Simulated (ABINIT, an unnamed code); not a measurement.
**CdF2 (Fm-3m): G0W0 on several meshes in ABINIT**

How does the mesh move the gap of CdF2 (Fm-3m)?

Main program and level: ABINIT 10.8.3; PBE and many-body steps on it, plane waves.

This is a report of a sequence of runs, with most program output left out.

**1. The starting structure**

Symmetry: Fm-3m, No. 225, cubic system. Conventional cell: a = 5.388 Å, b = 5.388 Å, c = 5.388 Å, α = 90.00°, β = 90.00°, γ = 90.00°. Nearest to Cd lie 8 F at 2.33 Å. Nearest to F lie 4 Cd at 2.33 Å. Farther neighbours and most contacts between anions are not listed.

The cell and positions come from the Crystallography Open Database and are kept as given unless a step says otherwise.

**2. Empty states on the mesh, 4×4×4 mesh, 141 bands**

This step: ABINIT 10.8.3; DFT, PBE, plane waves, norm-conserving pseudopotentials.

The sums over transitions need many empty states on a uniform mesh; this step solves for them.

run.abi reads:

```
acell 3*1.0 Angstrom
rprim 
  0.000000000000 2.694000000000 2.694000000000
  2.694000000000 -0.000000000000 2.694000000000
  2.694000000000 2.694000000000 -0.000000000000
ntypat 2
znucl 48 9
natom 3
typat 1 2 2
xred 
  0.000000000000 0.000000000000 0.000000000000
  0.250000000000 0.250000000000 0.250000000000
  0.750000000000 0.750000000000 0.750000000000
pp_dirpath "pseudos"
pseudos "Cd.upf, F.upf"
ecut 47
ngkpt 4 4 4
nshiftk 1
shiftk 0 0 0
kptopt 1
chksymbreak 0
irdden 1
istwfk *1
nband 141
prtvol 0
optdriver 6
gwr_task "HDIAGO"
paral_kgb 0
occopt 1
indata_prefix "in"
outdata_prefix "out"
tmpdata_prefix "tmp"
```

Started as:

```console
OMP_NUM_THREADS=1 mpirun -n 4 abinit run.abi > log
```

It took 75 s on 4 MPI ranks of Arm Neoverse V2, shared host; peak memory 3.8 GiB.

This step gave:

```yaml
gap: 3.124 eV
k_of_the_valence_top: -0.25, 0.5, 0.25
k_of_the_conduction_bottom: 0, 0, 0
least_direct_gap: 3.619 eV
k_points_computed: 8
lowest_point_of_the_top_converged_band_above_the_valence_top: 112.1025 eV
```

On this mesh the gap is 3.124 eV.

The density comes from a self-consistent run that is not shown.

**3. Screening, 4×4×4 mesh, 64 bands, screening to 141.5 eV**

The RPA dielectric matrix is built and inverted for each q.

This step: RPA screening on PBE, plane waves, norm-conserving pseudopotentials.

Changes to run.abi since step 2:

```diff
@@ -21,10 +21,11 @@
 chksymbreak 0
-irdden 1
 istwfk *1
-nband 141
-prtvol 0
-optdriver 6
-gwr_task "HDIAGO"
-paral_kgb 0
 occopt 1
+irdwfk 1
+optdriver 3
+nband 64
+ecuteps 5.2
+inclvkb 2
+awtr 1
+symchi 1
 indata_prefix "in"
```

It took 16 s on 4 MPI ranks; peak memory 0.84 GiB; 63 s of CPU time.

This step gave:

* ε∞ with local fields, on this mesh, along the program's q direction: 2.745
* the same without local fields: 2.884
* plasma frequency: 34.62 eV
* plane waves in the screening matrix: 169

Local fields lower ε∞ by 5 %. On a Γ-centred mesh this coarse the value itself is usually too large, while a short band sum pulls it down.

**4. 4×4×4**

The self-energy is evaluated for the states that the input lists, and the levels follow from it, in one-shot runs by the linearised quasiparticle equation.

This step: G0W0 on PBE, plane waves, norm-conserving pseudopotentials.

Changes to run.abi since step 3:

```diff
@@ -24,8 +24,17 @@
 irdwfk 1
-optdriver 3
+optdriver 4
 nband 64
+gwcalctyp 0
+ecutsigx 47
+symsigma 1
+nkptgw 2
+kptgw 
+  -0.2500000000 0.5000000000 0.2500000000
+  0.0000000000 0.0000000000 0.0000000000
+bdgw 
+  16 19
+  15 21
 ecuteps 5.2
-inclvkb 2
-awtr 1
-symchi 1
+irdscr 1
+ppmodel 1
 indata_prefix "in"
```

The job ended after 5.3 s (4 MPI ranks; peak memory 0.7 GiB).

Numbers from this step:

* G0W0 gap on the points computed: 5.344 eV
* starting gap on the mesh: 3.124 eV
* k of the valence top: -0.25, 0.5, 0.25
* k of the conduction bottom: 0, 0, 0
* Z at the valence top: 0.802
* Z at the conduction bottom: 0.875
* least direct G0W0 gap on the computed points: 6.097 eV

The gap on the mesh goes from 3.12 eV to 5.34 eV, a correction of +2.22 eV.

**5. Empty states on the mesh, 6×6×6 mesh, 70 bands**

This step: DFT, PBE, plane waves, norm-conserving pseudopotentials.

Changes to run.abi since step 4:

```diff
@@ -16,3 +16,3 @@
 ecut 47
-ngkpt 4 4 4
+ngkpt 6 6 6
 nshiftk 1
@@ -21,20 +21,10 @@
 chksymbreak 0
+iscf -2
+irdden 1
 istwfk *1
-occopt 1
-irdwfk 1
-optdriver 4
-nband 64
-gwcalctyp 0
-ecutsigx 47
-symsigma 1
-nkptgw 2
-kptgw 
-  -0.2500000000 0.5000000000 0.2500000000
-  0.0000000000 0.0000000000 0.0000000000
-bdgw 
-  16 19
-  15 21
-ecuteps 5.2
-irdscr 1
-ppmodel 1
+nband 70
+nbdbuf 6
+tolwfr 1e-09
+nstep 60
+prtvol 0
 indata_prefix "in"
```

Elapsed: 26 s, on 4 MPI ranks; peak memory 0.36 GiB; 1.7 min of CPU time.

This step gave:

```yaml
gap: 3.144 eV
k_of_the_valence_top: -0.3333, 0.5, 0.1667
k_of_the_conduction_bottom: 0, 0, 0
least_direct_gap: 3.620 eV
k_points_computed: 16
lowest_point_of_the_top_converged_band_above_the_valence_top: 59.3535 eV
```

On this mesh the gap is 3.144 eV.

**6. Screening, 6×6×6 mesh, 64 bands, screening to 141.5 eV**

This step: RPA screening on PBE, plane waves, norm-conserving pseudopotentials.

Changes to run.abi since step 5:

```diff
@@ -21,10 +21,11 @@
 chksymbreak 0
-iscf -2
-irdden 1
 istwfk *1
-nband 70
-nbdbuf 6
-tolwfr 1e-09
-nstep 60
-prtvol 0
+occopt 1
+irdwfk 1
+optdriver 3
+nband 64
+ecuteps 5.2
+inclvkb 2
+awtr 1
+symchi 1
 indata_prefix "in"
```

It took 95 s on 4 MPI ranks; peak memory 1.4 GiB; 6.3 min of CPU time.

Numbers from this step:

```yaml
eps_infinity_with_local_fields_on_this_mesh_along_the_program_s_q_direction: 2.731
the_same_without_local_fields: 2.869
plasma_frequency: 34.62 eV
plane_waves_in_the_screening_matrix: 169
```

**7. 6×6×6**

This step: G0W0 on PBE, plane waves, norm-conserving pseudopotentials.

Changes to run.abi since step 6:

```diff
@@ -24,8 +24,17 @@
 irdwfk 1
-optdriver 3
+optdriver 4
 nband 64
+gwcalctyp 0
+ecutsigx 47
+symsigma 1
+nkptgw 2
+kptgw 
+  -0.3333333333 0.5000000000 0.1666666667
+  0.0000000000 0.0000000000 0.0000000000
+bdgw 
+  16 19
+  15 21
 ecuteps 5.2
-inclvkb 2
-awtr 1
-symchi 1
+irdscr 1
+ppmodel 1
 indata_prefix "in"
```

The job ended after 13 s (4 MPI ranks; peak memory 1.2 GiB; 52 s of CPU time).

This step gave:

- G0W0 gap on the points computed: 5.37 eV
- starting gap on the mesh: 3.144 eV
- k of the valence top: -0.3333, 0.5, 0.1667
- k of the conduction bottom: 0, 0, 0
- Z at the valence top: 0.802
- Z at the conduction bottom: 0.875
- least direct G0W0 gap on the computed points: 6.1 eV

Against G0W0 in ABINIT (4×4×4 mesh, 64 bands, screening to 141.5 eV, Godby-Needs plasmon pole), the gap moves by +0.026 eV.

**8. The runs together**

Times are wall times on 4 MPI ranks of Arm Neoverse V2, shared host, good to a factor of about two. A run's time includes the screening step that it read.

```
  run   mesh  bands  screening cutoff (eV)  DFT gap (eV)  gap on the mesh (eV)  direct (eV)  ε∞ used     time
4×4×4  4×4×4     64                  141.5         3.124                 5.344        6.097     2.75     21 s
6×6×6  6×6×6     64                  141.5         3.144                 5.370        6.100     2.73  1.8 min
```

**9. Results**

```
4×4×4        : 5.344 eV
6×6×6        : 5.370 eV
known limits : not at the basis limit; d shell near the gap, gap tends to lie low; no spin-orbit coupling; coarse k mesh
```

**Reading.** 6×6×6: +0.026 eV against 4×4×4, +0.020 eV of it in the start. Bands and cutoff are finite, so the gap is not at the basis limit. The miss can reach some tenths of an eV and take either sign; the mesh is an error of its own. In the G0W0 runs levels were corrected at 2 k points alone, so a gap called «on the mesh» is the least over those, and an edge elsewhere would be missed. The 4×4×4 mesh is coarse for this cell, which bears on the long-range parts of exchange and screening. A d shell, filled or nearly so, lies near the gap. One-shot GW converges very slowly in bands there, not always from below, and on a semilocal start the gap tends to come out low; starts rich in exact exchange can overshoot instead. The many-body steps are scalar-relativistic: spin-orbit coupling is not in them.

[Paths, hosts, dates, memory and timing lines, banners, echoed tables and standing remarks are left out of the program output.]

[Logs are printed without paths, hosts, clocks, repeated set-up lines and the standing remarks that a program may print on its own settings, such as how far it seeks lower states.]

[Runs of the session that timed out or met a known fault of the program may be left out.]

[Hosts, paths, dates, database ids (printed as entryN), source tags and the programs' standing remarks are cut or masked in the printed files.]

[G0W0 gaps are taken among the corrected bands and points alone; a level outside them can change the order at an edge.]

[Where the unnamed code stands beside ABINIT at settings called matched, ABINIT's density can come from a denser mesh and the files from another edition; pairs whose starting gaps differed by over 0.03 eV were left out, so agreement reads better than it is.]
